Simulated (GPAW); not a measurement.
# In K edge of InCl (Cmcm): cell size and cost

How large a supercell does the In K edge of InCl (Cmcm) need, and what does it cost? The absorber has 1 Cl at 2.82 Å and 4 Cl at 3.16 Å (distorted square pyramidal, site symmetry m2m).

The runs were made apart and are set side by side; the one with the holes farthest apart serves as the reference. All curves get a further Gaussian of 1.5 eV full width, so that line shapes and meshes matter less.

### Step 1. Cost and result by level

| run | hole distance (Å) | k mesh | core time | raw zero (eV) | zero less the added terms (eV) | r.m.s. from the reference after the best shift (%) |
| --- | --- | --- | --- | --- | --- | --- |
| GPAW LDA, 8 atoms | 6.2 | 3×3×3 | 2.6 min | 27994.0 | - | 1 |
| GPAW LDA, 16 atoms | 7.9 | 2×2×2 | 29 min | 27994.3 | - | - |

Times are from shared hosts.

| E (eV) | GPAW LDA, 8 atoms | GPAW LDA, 16 atoms |
| --- | --- | --- |
| -2.00 | 0.93 | 1.05 |
| -1.25 | 1.11 | 1.22 |
| -0.50 | 1.28 | 1.37 |
| 0.25 | 1.41 | 1.48 |
| 1.00 | 1.50 | 1.54 |
| 1.75 | 1.53 | 1.54 |
| 2.50 | 1.51 | 1.49 |
| 3.25 | 1.45 | 1.40 |
| 4.00 | 1.35 | 1.29 |
| 4.75 | 1.23 | 1.17 |
| 5.50 | 1.11 | 1.05 |
| 6.25 | 1.00 | 0.95 |
| 7.00 | 0.90 | 0.87 |
| 7.75 | 0.83 | 0.81 |
| 8.50 | 0.79 | 0.78 |
| 9.25 | 0.76 | 0.76 |
| 10.00 | 0.75 | 0.77 |
| 10.75 | 0.76 | 0.78 |
| 11.50 | 0.78 | 0.80 |
| 12.25 | 0.80 | 0.83 |
| 13.00 | 0.82 | 0.85 |
| 13.75 | 0.84 | 0.87 |
| 14.50 | 0.86 | 0.88 |
| 15.25 | 0.87 | 0.89 |
| 16.00 | 0.87 | 0.89 |
| 16.75 | 0.87 | 0.89 |
| 17.50 | 0.87 | 0.88 |
| 18.25 | 0.86 | 0.88 |
| 19.00 | 0.86 | 0.87 |
| 19.75 | 0.86 | 0.87 |
| 20.50 | 0.85 | 0.86 |
| 21.25 | 0.85 | 0.86 |
| 22.00 | 0.85 | 0.86 |
| 22.75 | 0.85 | 0.86 |
| 23.50 | 0.85 | 0.86 |
| 24.25 | 0.85 | 0.86 |
| 25.00 | 0.84 | 0.85 |
| 25.75 | 0.84 | 0.85 |
| 26.50 | 0.83 | 0.84 |
| 27.25 | 0.82 | 0.83 |
| 28.00 | 0.81 | 0.82 |
| 28.75 | 0.81 | 0.82 |
| 29.50 | 0.80 | 0.82 |
| 30.25 | 0.81 | 0.82 |
| 31.00 | 0.81 | 0.82 |
| 31.75 | 0.81 | 0.83 |

### Step 2. Reading

The smallest cell differs from the reference by 1 % r.m.s. after a shift of 0.4 eV at 0.092 of its cost, so it already gives the shape. Its highest intensity below 24 eV lies at 1.8 eV against 1.4 eV. Whether the reference itself is converged wasn't tested.

The script folds with a Gaussian, whereas the core hole's own line is a Lorentzian, so the onset is too steep and the first peak too high. Lifetime broadening is put in by hand, and intensities beyond about 20 eV depend on it. Some cells keep the holes under 6.5 Å apart, so shapes are probably not fully converged. The structures are entries of the Materials Project (computed), used as given.

Wall times in the study that this comes from, which may hold more runs than are used here (GPAW, LDA, InCl), on shared hosts:

| run | atoms | k-mesh | cutoff | spectrum's k-mesh | empty bands | core hole | hardware | wall time |
| --- | --- | --- | --- | --- | --- | --- | --- | --- |
| SCF | 4 | 6×6×6 | 430 eV | – | – | – | 4 MPI ranks of Arm Neoverse V1 | 25 s |
| SCF | 16 | 2×2×2 | 430 eV | – | – | – | 4 MPI ranks of Arm Neoverse V1 | 62 s |
| core-level spectrum | 16 | 2×2×2 | 430 eV | 2×2×2 | 281 | FCH | 4 MPI ranks of Arm Neoverse V1 | 7.2 min |
| SCF | 4 | 6×6×6 | 430 eV | – | – | – | 4 MPI ranks of AMD EPYC 9R14 (Zen 4) | 13 s |
| SCF | 8 | 3×3×3 | 430 eV | – | – | – | 4 MPI ranks of AMD EPYC 9R14 (Zen 4) | 12 s |
| core-level spectrum | 8 | 3×3×3 | 430 eV | 3×3×3 | 142 | FCH | 4 MPI ranks of AMD EPYC 9R14 (Zen 4) | 40 s |
| SCF | 8 | 3×3×3 | 300 eV | – | – | – | 4 MPI ranks of AMD EPYC 9R14 (Zen 4) | 8.4 s |

[Hosts, paths, dates, database ids (printed as entryN), source tags and the programs' standing remarks are cut or masked in the printed files.]
